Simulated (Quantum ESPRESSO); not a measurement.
# Angle-resolved view of monolayer InCl, part 5 of 7

Aim: the bands that angle-resolved photoemission would see on monolayer InCl, and the vacuum level.

Quantum ESPRESSO 7.5; DFT, PBEsol, plane waves, ultrasoft GBRV pseudopotentials, scalar-relativistic (the session's first sound run).

So far. Step 2 (The crystal that the slab is cut from): At this level the gap is 1.39 eV on the k-mesh of the self-consistent run, which can miss the band edges.

## 6. Projected DOS and spectra (continued)

The intensity has structure finer than the step of the table below, so its rows give means over 1 eV, whole bins alone (the curve runs from -15.1 to 1.41 eV). Peaks (eV: height): Cl K-beta -2.5: 99.9; Cl K-beta, E along x -2.4: 98.2; Cl K-beta, E along y -2.4: 100; Cl K-beta, E along z -2.6: 104; Cl L2,3 -14.5: 98.5.

Shapes are the site's partial DOS without matrix elements, which overweights lines from ligand s bands. Table of intensity by emission energy less the core level's binding energy, zero at the valence-band maximum; means over each step; values in % of the unpolarised maximum:

| emission energy less the core level's binding energy (eV) | Cl K-beta | Cl K-beta, E along x | Cl K-beta, E along y | Cl K-beta, E along z | Cl L2,3 |
| --- | --- | --- | --- | --- | --- |
| -14 | 0.441 | 0.439 | 0.435 | 0.450 | 40.0 |
| -13 | 0.961 | 0.946 | 0.931 | 1.01 | 5.34 |
| -12 | 0.576 | 0.569 | 0.564 | 0.596 | 1.18 |
| -11 | 0.536 | 0.536 | 0.533 | 0.538 | 0.120 |
| -10 | 0.681 | 0.683 | 0.679 | 0.682 | 0.0642 |
| -9 | 0.945 | 0.949 | 0.941 | 0.945 | 0.0415 |
| -8 | 1.44 | 1.45 | 1.43 | 1.44 | 0.0298 |
| -7 | 2.58 | 2.61 | 2.55 | 2.58 | 0.0239 |
| -6 | 7.46 | 7.65 | 7.23 | 7.50 | 0.0287 |
| -5 | 33.6 | 33.8 | 33.1 | 34.0 | 0.469 |
| -4 | 44.5 | 45.8 | 45.7 | 42.1 | 0.650 |
| -3 | 80.7 | 78.5 | 77.9 | 85.7 | 0.288 |
| -2 | 70.8 | 70.6 | 73.7 | 68.2 | 0.139 |
| -1 | 25.8 | 26.6 | 26.9 | 23.9 | 0.193 |
| 0 | 20.6 | 20.3 | 19.7 | 21.7 | 0.174 |

Shapes are the site's partial DOS without matrix elements, which overweights lines from ligand s bands. Emission peaks, by row:

| line | energy (eV) | height (%) |
| --- | --- | --- |
| Cl K-beta | -4.568 | 44.96 |
| Cl K-beta | -2.468 | 100 |
| Cl K-beta | -0.3679 | 27.69 |
| Cl K-beta, E along x | -4.518 | 45.32 |
| Cl K-beta, E along x | -2.418 | 98.4 |
| Cl K-beta, E along x | -0.4179 | 27.94 |
| Cl K-beta, E along y | -4.518 | 45.69 |
| Cl K-beta, E along y | -2.418 | 100.6 |
| Cl K-beta, E along y | -0.4179 | 27.15 |
| Cl K-beta, E along z | -4.618 | 44.4 |
| Cl K-beta, E along z | -2.618 | 104.4 |
| Cl K-beta, E along z | -0.2679 | 28.55 |
| Cl L2,3 | -14.47 | 100 |
| Cl L2,3 | -12.77 | 9.064 |

The spectra weight each projected shell by its atomic cross section (Dirac–Hartree–Slater) and angular factor, for unpolarised light with the analyser at 60° from the beam. Broadening, on top of any smearing of the DOS itself: a Gaussian of 0.6 eV and a Lorentzian of 0.05 eV plus 0 times the binding energy (full widths). Each atom is damped by exp[−depth/(λ cos θ)], θ = 0° from the normal, λ from the universal curve. Curves are cut 10 eV under the photon energy, above any shell that the free atom's threshold puts out of reach, or at the lower edge of the window: 11.2 eV at 21.2 eV, 15.1 eV at 60 eV, 15.1 eV at 1486.7 eV, 15.1 eV at 8047.8 eV and 15.1 eV at 9251.7 eV. Dipole terms alone, which is rough above 3 keV; no background, satellites or final-state effects.

Share of each shell in the spectrum's area (%), by photon energy:

| shell | 21.2 eV | 60 eV | 1486.7 eV | 8047.8 eV | 9251.7 eV |
| --- | --- | --- | --- | --- | --- |
| In 4d | 0.0 | 95.5 | 84.7 | 60.1 | 56.0 |
| In 5s | 0.1 | 0.3 | 2.7 | 17.1 | 19.9 |
| In 5p | 1.7 | 0.0 | 0.5 | 1.8 | 1.9 |
| Cl 3s | 0.0 | 1.2 | 6.6 | 17.8 | 19.2 |
| Cl 3p | 98.2 | 2.9 | 5.5 | 3.2 | 3.0 |

## 7. Bands by layer

The bands are solved at chosen points on the fixed potential, and their plane-wave coefficients give each state's share by layer.

File bands.in:

```
&control
  calculation = 'bands'
  prefix = 'pes'
  outdir = './tmp'
  pseudo_dir = './pp'
  verbosity = 'high'
/
&system
  ibrav = 0
  nat = 4
  ntyp = 2
  ecutwfc = 40.0
  ecutrho = 200.0
  occupations = 'smearing'
  nbnd = 28
  smearing = 'fd'
  degauss = 0.00147
/
&electrons
  conv_thr = 4e-09
  mixing_beta = 0.3
  electron_maxstep = 120
  mixing_mode = 'local-TF'
  diago_full_acc = .true.
/
ATOMIC_SPECIES
In 114.8180 in_pbesol_v1.4.uspp.F.UPF
Cl 35.4500 cl_pbesol_v1.4.uspp.F.UPF
CELL_PARAMETERS angstrom
 4.180565470 0.000000000 0.000000000
 0.000000000 4.111045920 0.000000000
 0.000000000 0.000000000 18.393075700
ATOMIC_POSITIONS crystal
In 0.760806440 0.000000000 0.597089190
Cl 0.255193560 0.500000000 0.555755080
Cl 0.755193560 0.000000000 0.444244920
In 0.260806440 0.500000000 0.402910810
K_POINTS crystal
48
 0.50000000 0.00000000 0.00000000 1
 0.45833333 0.00000000 0.00000000 1
 0.41666667 0.00000000 0.00000000 1
 0.37500000 0.00000000 0.00000000 1
 0.33333333 0.00000000 0.00000000 1
 0.29166667 0.00000000 0.00000000 1
 ! [... 40 more points ...]
 0.50000000 0.08333333 0.00000000 1
 0.50000000 0.04166667 0.00000000 1
```

The run is started by

```sh
$ OMP_NUM_THREADS=1 mpirun -n 8 pw.x -nk 8 -in bands.in > bands.out
```

What it wrote:

```text
[banner, memory and clock lines left out]
Program PWSCF v.7.5 starts

          URL

     Atomic positions and unit cell read from directory:
     ./tmp/pes.save/

     Message from routine setup:
     using ibrav=0 with symmetry is DISCOURAGED, use correct ibrav instead

     G-vector sticks info

     bravais-lattice index     =            0
     lattice parameter (alat)  =       7.9001  a.u.
     unit-cell volume          =    2133.2331 (a.u.)^3
     number of atoms/cell      =            4
     number of atomic types    =            2
     number of electrons       =        40.00
     number of Kohn-Sham states=           28
     kinetic-energy cutoff     =      40.0000  Ry
     charge density cutoff     =     200.0000  Ry
     Exchange-correlation= SLA  PW   PSX  PSC
                           (   1   4  10   8   0   0   0)

     celldm(1)=   7.900124  celldm(2)=   0.000000  celldm(3)=   0.000000
     celldm(4)=   0.000000  celldm(5)=   0.000000  celldm(6)=   0.000000

     crystal axes: (cart. coord. in units of alat)
               a(1) = (   1.000000   0.000000   0.000000 )
               a(2) = (   0.000000   0.983371   0.000000 )
               a(3) = (   0.000000   0.000000   4.399662 )

     reciprocal axes: (cart. coord. in units 2 pi/alat)
               b(1) = (  1.000000  0.000000  0.000000 )
               b(2) = (  0.000000  1.016910  0.000000 )
               b(3) = (  0.000000  0.000000  0.227290 )

     PseudoPot. # 1 for In read from file:
     ./pp/in_pbesol_v1.4.uspp.F.UPF
     Pseudo is Ultrasoft + core correction, Zval = 13.0
     Generated by new atomic code, or converted to UPF format
     Using radial grid of  889 points,  6 beta functions with:
                l(1) =   0
                l(2) =   0
                l(3) =   1
                l(4) =   1
                l(5) =   2
                l(6) =   2
     Q(r) pseudized with  6 coefficients,  rinner =    1.400   1.400   1.400
                                                       1.400   1.400

     PseudoPot. # 2 for Cl read from file:
     ./pp/cl_pbesol_v1.4.uspp.F.UPF
     Pseudo is Ultrasoft + core correction, Zval =  7.0
     Generated by new atomic code, or converted to UPF format
     Using radial grid of  909 points,  6 beta functions with:
                l(1) =   0
                l(2) =   0
                l(3) =   1
                l(4) =   1
                l(5) =   2
                l(6) =   2
     Q(r) pseudized with  8 coefficients,  rinner =    1.300   1.300   1.300
                                                       1.300   1.300

     atomic species   valence    mass     pseudopotential
     In               13.00   114.81800     In( 1.00)
     Cl                7.00    35.45000     Cl( 1.00)

      4 Sym. Ops. (no inversion) found ( 2 have fractional translation)

                                    s                        frac. trans.

      isym =  1     identity

 cryst.   s( 1) = (     1          0          0      )
                  (     0          1          0      )
                  (     0          0          1      )

 cart.    s( 1) = (  1.0000000  0.0000000  0.0000000 )
                  (  0.0000000  1.0000000  0.0000000 )
                  (  0.0000000  0.0000000  1.0000000 )

      isym =  2     180 deg rotation - cart. axis [1,0,0]

 cryst.   s( 2) = (     1          0          0      )    f =(  0.5000000 )
                  (     0         -1          0      )       (  0.5000000 )
                  (     0          0         -1      )       (  0.0000000 )

 cart.    s( 2) = (  1.0000000  0.0000000  0.0000000 )    f =(  0.5000000 )
                  (  0.0000000 -1.0000000  0.0000000 )       (  0.4916854 )
                  (  0.0000000  0.0000000 -1.0000000 )       (  0.0000000 )

      isym =  3     inv. 180 deg rotation - cart. axis [0,0,1]

 cryst.   s( 3) = (     1          0          0      )    f =(  0.5000000 )
                  (     0          1          0      )       ( -0.5000000 )
                  (     0          0         -1      )       (  0.0000000 )

 cart.    s( 3) = (  1.0000000  0.0000000  0.0000000 )    f =(  0.5000000 )
                  (  0.0000000  1.0000000  0.0000000 )       ( -0.4916854 )
                  (  0.0000000  0.0000000 -1.0000000 )       (  0.0000000 )

      isym =  4     inv. 180 deg rotation - cart. axis [0,1,0]

 cryst.   s( 4) = (     1          0          0      )
                  (     0         -1          0      )
                  (     0          0          1      )

 cart.    s( 4) = (  1.0000000  0.0000000  0.0000000 )
                  (  0.0000000 -1.0000000  0.0000000 )
                  (  0.0000000  0.0000000  1.0000000 )

   Cartesian axes

     site n.     atom                  positions (alat units)
         1        In     tau(   1) = (   0.7608064   0.0000000   2.6269907  )
         2        Cl     tau(   2) = (   0.2551936   0.4916854   2.4451346  )
         3        Cl     tau(   3) = (   0.7551936   0.0000000   1.9545276  )
         4        In     tau(   4) = (   0.2608064   0.4916854   1.7726714  )

   Crystallographic axes

     site n.     atom                  positions (cryst. coord.)
         1        In     tau(   1) = (  0.7608064  0.0000000  0.5970892  )
         2        Cl     tau(   2) = (  0.2551936  0.5000000  0.5557551  )
         3        Cl     tau(   3) = (  0.7551936  0.0000000  0.4442449  )
         4        In     tau(   4) = (  0.2608064  0.5000000  0.4029108  )

     number of k points=    48  Fermi-Dirac smearing, width (Ry)=  0.0015
                       cart. coord. in units 2pi/alat
        k(    1) = (   0.5000000   0.0000000   0.0000000), wk =   0.0416667
        k(    2) = (   0.4583333   0.0000000   0.0000000), wk =   0.0416667
        k(    3) = (   0.4166667   0.0000000   0.0000000), wk =   0.0416667
        k(    4) = (   0.3750000   0.0000000   0.0000000), wk =   0.0416667
        k(    5) = (   0.3333333   0.0000000   0.0000000), wk =   0.0416667
        k(    6) = (   0.2916667   0.0000000   0.0000000), wk =   0.0416667
        k(    7) = (   0.2500000   0.0000000   0.0000000), wk =   0.0416667
        k(    8) = (   0.2083333   0.0000000   0.0000000), wk =   0.0416667
        k(    9) = (   0.1666667   0.0000000   0.0000000), wk =   0.0416667
        k(   10) = (   0.1250000   0.0000000   0.0000000), wk =   0.0416667
        k(   11) = (   0.0833333   0.0000000   0.0000000), wk =   0.0416667
        k(   12) = (   0.0416667   0.0000000   0.0000000), wk =   0.0416667
        k(   13) = (   0.0000000   0.0000000   0.0000000), wk =   0.0416667
        k(   14) = (   0.0000000   0.0423713   0.0000000), wk =   0.0416667
        k(   15) = (   0.0000000   0.0847425   0.0000000), wk =   0.0416667
        k(   16) = (   0.0000000   0.1271138   0.0000000), wk =   0.0416667
[...]
cryst. coord.
[...]
k(   41) = (   0.5000000   0.3333333   0.0000000), wk =   0.0416667
        k(   42) = (   0.5000000   0.2916667   0.0000000), wk =   0.0416667
        k(   43) = (   0.5000000   0.2500000   0.0000000), wk =   0.0416667
        k(   44) = (   0.5000000   0.2083333   0.0000000), wk =   0.0416667
        k(   45) = (   0.5000000   0.1666667   0.0000000), wk =   0.0416667
        k(   46) = (   0.5000000   0.1250000   0.0000000), wk =   0.0416667
        k(   47) = (   0.5000000   0.0833333   0.0000000), wk =   0.0416667
        k(   48) = (   0.5000000   0.0416667   0.0000000), wk =   0.0416667

     Dense  grid:   101953 G-vectors     FFT dimensions: (  36,  36, 160)

     Smooth grid:    72927 G-vectors     FFT dimensions: (  32,  32, 144)

     Dynamical RAM for                 wfc:       3.89 MB

     Dynamical RAM for     wfc (w. buffer):       3.89 MB

     Dynamical RAM for           str. fact:       3.11 MB

     Dynamical RAM for           local pot:       0.00 MB

     Dynamical RAM for          nlocal pot:      10.01 MB

     Dynamical RAM for                qrad:       2.27 MB

     Dynamical RAM for          rho,v,vnew:       9.41 MB

     Dynamical RAM for           G-vectors:       6.39 MB

     Dynamical RAM for          h,s,v(r/c):       0.14 MB

     Dynamical RAM for          <psi|beta>:       0.03 MB

     Dynamical RAM for                 psi:       7.79 MB

     Dynamical RAM for                hpsi:       7.79 MB

     Dynamical RAM for                spsi:       7.79 MB

     Dynamical RAM for      wfcinit/wfcrot:       7.81 MB

     Dynamical RAM for           addusdens:      37.92 MB

     The potential is recalculated from file :
     ./tmp/pes.save/charge-density

     negative rho (up, down):  3.145E-02 0.000E+00
     Starting wfcs are   26 randomized atomic wfcs +    2 random wfcs

     Band Structure Calculation
     Davidson diagonalization with overlap

     Computing kpt #:     1  of     6 on this pool

     Computing kpt #:     2  of     6 on this pool

     Computing kpt #:     3  of     6 on this pool

     Computing kpt #:     4  of     6 on this pool

     Computing kpt #:     5  of     6 on this pool

     Computing kpt #:     6  of     6 on this pool

     ethr =  1.00E-11,  avg # of iterations = 53.4

     End of band structure calculation

          k = 0.5000 0.0000 0.0000 (  9148 PWs)   bands (ev):

   -16.0486 -16.0486 -14.5850 -14.5850 -14.5839 -14.5839 -14.5433 -14.5433
   -14.5378 -14.5378 -14.4763 -14.4763  -6.7617  -6.7617  -4.0752  -4.0752
    -3.8586  -3.8586  -1.6438  -1.6438   1.2121   1.2121   3.1887   3.1887
     3.6100   3.6100   4.8932   4.8932

          k = 0.4583 0.0000 0.0000 (  9148 PWs)   bands (ev):

   -16.0799 -16.0218 -14.5860 -14.5844 -14.5835 -14.5834 -14.5445 -14.5428
   -14.5386 -14.5370 -14.4912 -14.4603  -6.8094  -6.6819  -4.1465  -4.0240
    -3.9307  -3.7978  -1.7004  -1.6190   1.1232   1.3838   2.9971   3.3054
     3.5484   3.7147   4.8099   5.0065

          k = 0.4167 0.0000 0.0000 (  9128 PWs)   bands (ev):

   -16.1149 -16.0000 -14.5873 -14.5843 -14.5821 -14.5820 -14.5461 -14.5435
   -14.5395 -14.5363 -14.5040 -14.4434  -6.8254  -6.5708  -4.2309  -4.0115
    -3.9995  -3.7500  -1.7658  -1.6470   1.1324   1.6183   2.7718   3.3176
     3.5321   3.8583   4.7531   5.0679

          k = 0.3750 0.0000 0.0000 (  9128 PWs)   bands (ev):

   -16.1526 -15.9833 -14.5889 -14.5848 -14.5800 -14.5799 -14.5480 -14.5460
   -14.5405 -14.5357 -14.5142 -14.4263  -6.8107  -6.4295  -4.3220  -4.0978
    -4.0061  -3.7159  -1.8221  -1.7372   1.2415   1.8922   2.5461   3.2409
     3.5611   4.0349   4.6423   5.0010

          k = 0.3333 0.0000 0.0000 (  9114 PWs)   bands (ev):

   -16.1915 -15.9714 -14.5906 -14.5860 -14.5772 -14.5772 -14.5509 -14.5495
   -14.5415 -14.5352 -14.5210 -14.4096  -6.7675  -6.2603  -4.4140  -4.1862
    -4.0448  -3.6952  -1.8853  -1.8601   1.4363   2.1235   2.4041   3.1206
     3.6333   4.2366   4.4761   4.8502

          k = 0.2917 0.0000 0.0000 (  9116 PWs)   bands (ev):

   -16.2302 -15.9639 -14.5922 -14.5880 -14.5740 -14.5739 -14.5574 -14.5507
[...]
3.7439   4.2992   4.4538   4.6792

          k = 0.2500 0.0000 0.0000 (  9116 PWs)   bands (ev):

[...]
3.8858   4.1346   4.5157   4.6750

          k = 0.2083 0.0000 0.0000 (  9104 PWs)   bands (ev):

[...]
3.9938   4.0491   4.3705   4.8870

          k = 0.1667 0.0000 0.0000 (  9088 PWs)   bands (ev):

[...]
3.8893   4.2210   4.2484   5.0763

          k = 0.1250 0.0000 0.0000 (  9072 PWs)   bands (ev):

[...]
3.9385   4.1529   4.3855   5.2310

          k = 0.0833 0.0000 0.0000 (  9072 PWs)   bands (ev):

[...]
4.0792   4.1434   4.5242   5.2735

          k = 0.0417 0.0000 0.0000 (  9091 PWs)   bands (ev):

[...]
4.2353   4.3785   4.6178   5.2579

          k = 0.0000 0.0000 0.0000 (  9085 PWs)   bands (ev):

[...]
4.2612   4.5252   4.6510   5.2114

          k = 0.0000 0.0424 0.0000 (  9085 PWs)   bands (ev):

[...]
4.2393   4.4750   4.5038   5.2564

          k = 0.0000 0.0847 0.0000 (  9053 PWs)   bands (ev):

[...]
4.1533   4.1582   4.3987   5.2112

          k = 0.0000 0.1271 0.0000 (  9047 PWs)   bands (ev):

[...]
3.9470   4.1619   4.2566   5.1021

[...]
k = 0.5000 0.3390 0.0000 (  9134 PWs)   bands (ev):

[...]
3.8452   3.8452   6.0399   6.0399

          k = 0.5000 0.2966 0.0000 (  9128 PWs)   bands (ev):

[...]
3.9790   3.9790   5.8001   5.8001

          k = 0.5000 0.2542 0.0000 (  9132 PWs)   bands (ev):

[...]
4.0645   4.0645   5.5744   5.5744

          k = 0.5000 0.2119 0.0000 (  9128 PWs)   bands (ev):

[...]
4.0912   4.0912   5.3741   5.3741

          k = 0.5000 0.1695 0.0000 (  9134 PWs)   bands (ev):

[...]
4.0569   4.0569   5.2052   5.2052

          k = 0.5000 0.1271 0.0000 (  9138 PWs)   bands (ev):

[...]
-14.5389 -14.5389 -14.4536 -14.4536  -6.6560  -6.6560  -4.3446  -4.3446
    -3.8342  -3.8342  -1.7555  -1.7555   1.3863   1.3863   2.8635   2.8635
     3.9672   3.9672   5.0707   5.0707

          k = 0.5000 0.0847 0.0000 (  9134 PWs)   bands (ev):

   -16.0508 -16.0508 -14.5862 -14.5862 -14.5782 -14.5782 -14.5436 -14.5436
   -14.5383 -14.5383 -14.4660 -14.4660  -6.7144  -6.7144  -4.2081  -4.2081
    -3.8406  -3.8406  -1.6894  -1.6894   1.2927   1.2927   2.9777   2.9777
     3.8355   3.8355   4.9728   4.9728

          k = 0.5000 0.0424 0.0000 (  9138 PWs)   bands (ev):

   -16.0491 -16.0491 -14.5860 -14.5860 -14.5817 -14.5817 -14.5433 -14.5433
   -14.5379 -14.5379 -14.4738 -14.4738  -6.7498  -6.7498  -4.1117  -4.1117
    -3.8519  -3.8519  -1.6544  -1.6544   1.2327   1.2327   3.1123   3.1123
     3.6899   3.6899   4.9132   4.9132

     XML data file, pseudopotentials, collected wavefunctions

                                        0.00s GPU  (     269 calls)
```

Wall time 20 s (8 MPI ranks of Arm Neoverse V2, shared host).

A(k,E), total over k along the path and E. Zero: valence-band maximum.

Ten even steps from '_' (0.06 eV⁻¹) to '@' (4.45 eV⁻¹), each cell a mean:
```
++==--====::......::========****==::::--==##@@##==------++**
..::----::..........::------....::======++######======--::..
__..--==--::::::::::--====..______..::++==....::====::..____
----::::::::::::::::::::----::..--====..__________::==++--::
--::..______........____..::====--..__________________..----
____________________________________________________________
____________________________________________________________
____________________________________________________________
..__________________________....__________________________..
++==--::::::::::::::::::--==++++==--..______________::====++
....::==::..........::----........--====::......::====::....
______..::..______..::..____________..::==++++==--..________
..........::::..::::................______......______......
****++==----==++==------==++****++++==--....__..::====++****
****##****++==++++==++**####******==--==++====++==----++****
__....::==**########++--::........--++----==++----==++::..__
________..--::::::--::..____________..--++++++++==::..______
______::::....::......::..__________..--++++++++==::..______
..::--::::::::..::::::::----::::--==++--::......::====--::..
==--::::..____________..::--====--::..______________..--====
____________________________________________________________
____________________________________________________________
```
Columns: k along the path (Å⁻¹) from 0 to 3.03; rows upwards: E (eV) from -6.50 to 4.93.

A(k,E), top over k along the path and E. Zero: valence-band maximum.

Ten even steps from '0' (0.02 eV⁻¹) to '9' (1.82 eV⁻¹), each cell a mean:
```
543442000144346643235797533355
123321100123321124446777544321
013432222234420001254112442100
332222212222232234410000024533
321000111100124531000000000134
000000000000000000000000000000
000000000000000000000000000000
000000000000000000000000000000
100000000000001100000000000001
443211111112344443100000002444
112321111123311113442111244211
000021000121000000124454310000
000012211210000000000111000000
543322454323344443321001133445
445543454345554443234434322444
001235655542110012332343233200
000012212220000000124444320000
000121111112100000124444310000
122222111122222223431101233211
332110000001123321000000001233
000000000000000000000000000000
000000000000000000000000000000
```
Columns: k along the path (Å⁻¹) from 0 to 3.03; rows upwards: E (eV) from -6.50 to 4.93.

A(k,E), middle over k along the path and E. Zero: valence-band maximum.

Values in eV⁻¹, 12 rows by 16 columns, each cell a mean:
```
0.35 0.27 0.22 0.09 0.08 0.20 0.28 0.38 0.36 0.27 0.29 0.60 0.54 0.27 0.28 0.35
0.12 0.29 0.32 0.21 0.20 0.29 0.31 0.12 0.09 0.22 0.31 0.14 0.17 0.32 0.23 0.10
0.19 0.11 0.07 0.14 0.14 0.08 0.10 0.19 0.22 0.14 0.04 0.03 0.03 0.04 0.13 0.21
0.04 0.03 0.02 0.03 0.03 0.02 0.03 0.04 0.04 0.03 0.02 0.02 0.02 0.02 0.03 0.04
0.10 0.06 0.04 0.04 0.05 0.04 0.06 0.10 0.10 0.05 0.03 0.02 0.02 0.03 0.06 0.10
0.32 0.34 0.26 0.21 0.21 0.24 0.34 0.32 0.32 0.30 0.19 0.09 0.10 0.22 0.32 0.32
0.13 0.14 0.23 0.18 0.16 0.24 0.13 0.12 0.12 0.12 0.19 0.28 0.27 0.17 0.12 0.13
1.17 0.96 0.63 0.57 0.60 0.58 0.88 1.15 1.11 0.75 0.58 0.28 0.33 0.61 0.81 1.15
0.24 0.42 0.74 1.02 1.02 0.83 0.50 0.27 0.31 0.63 0.68 0.87 0.82 0.68 0.58 0.25
0.09 0.22 0.34 0.35 0.36 0.35 0.27 0.11 0.11 0.21 0.58 0.80 0.79 0.49 0.16 0.09
0.49 0.40 0.27 0.15 0.13 0.24 0.36 0.48 0.50 0.45 0.21 0.11 0.11 0.27 0.48 0.50
0.06 0.05 0.03 0.02 0.02 0.03 0.04 0.05 0.05 0.04 0.03 0.03 0.03 0.03 0.05 0.06
```
Columns: k along the path (Å⁻¹) from 0 to 3.03; rows upwards: E (eV) from -6.50 to 4.93.

[end of part 5 of 7]

[Logs are printed without paths, hosts, clocks, repeated set-up lines and the standing remarks that a program may print on its own settings, such as how far it seeks lower states.]

[Hosts, paths, dates, database ids (printed as entryN), source tags and the programs' standing remarks are cut or masked in the printed files.]

[Maps of the electrostatic potential energy from the unnamed code leave out the sawtooth potential of an applied field or a dipole correction, so their vacuum need not be flat; work functions include it.]
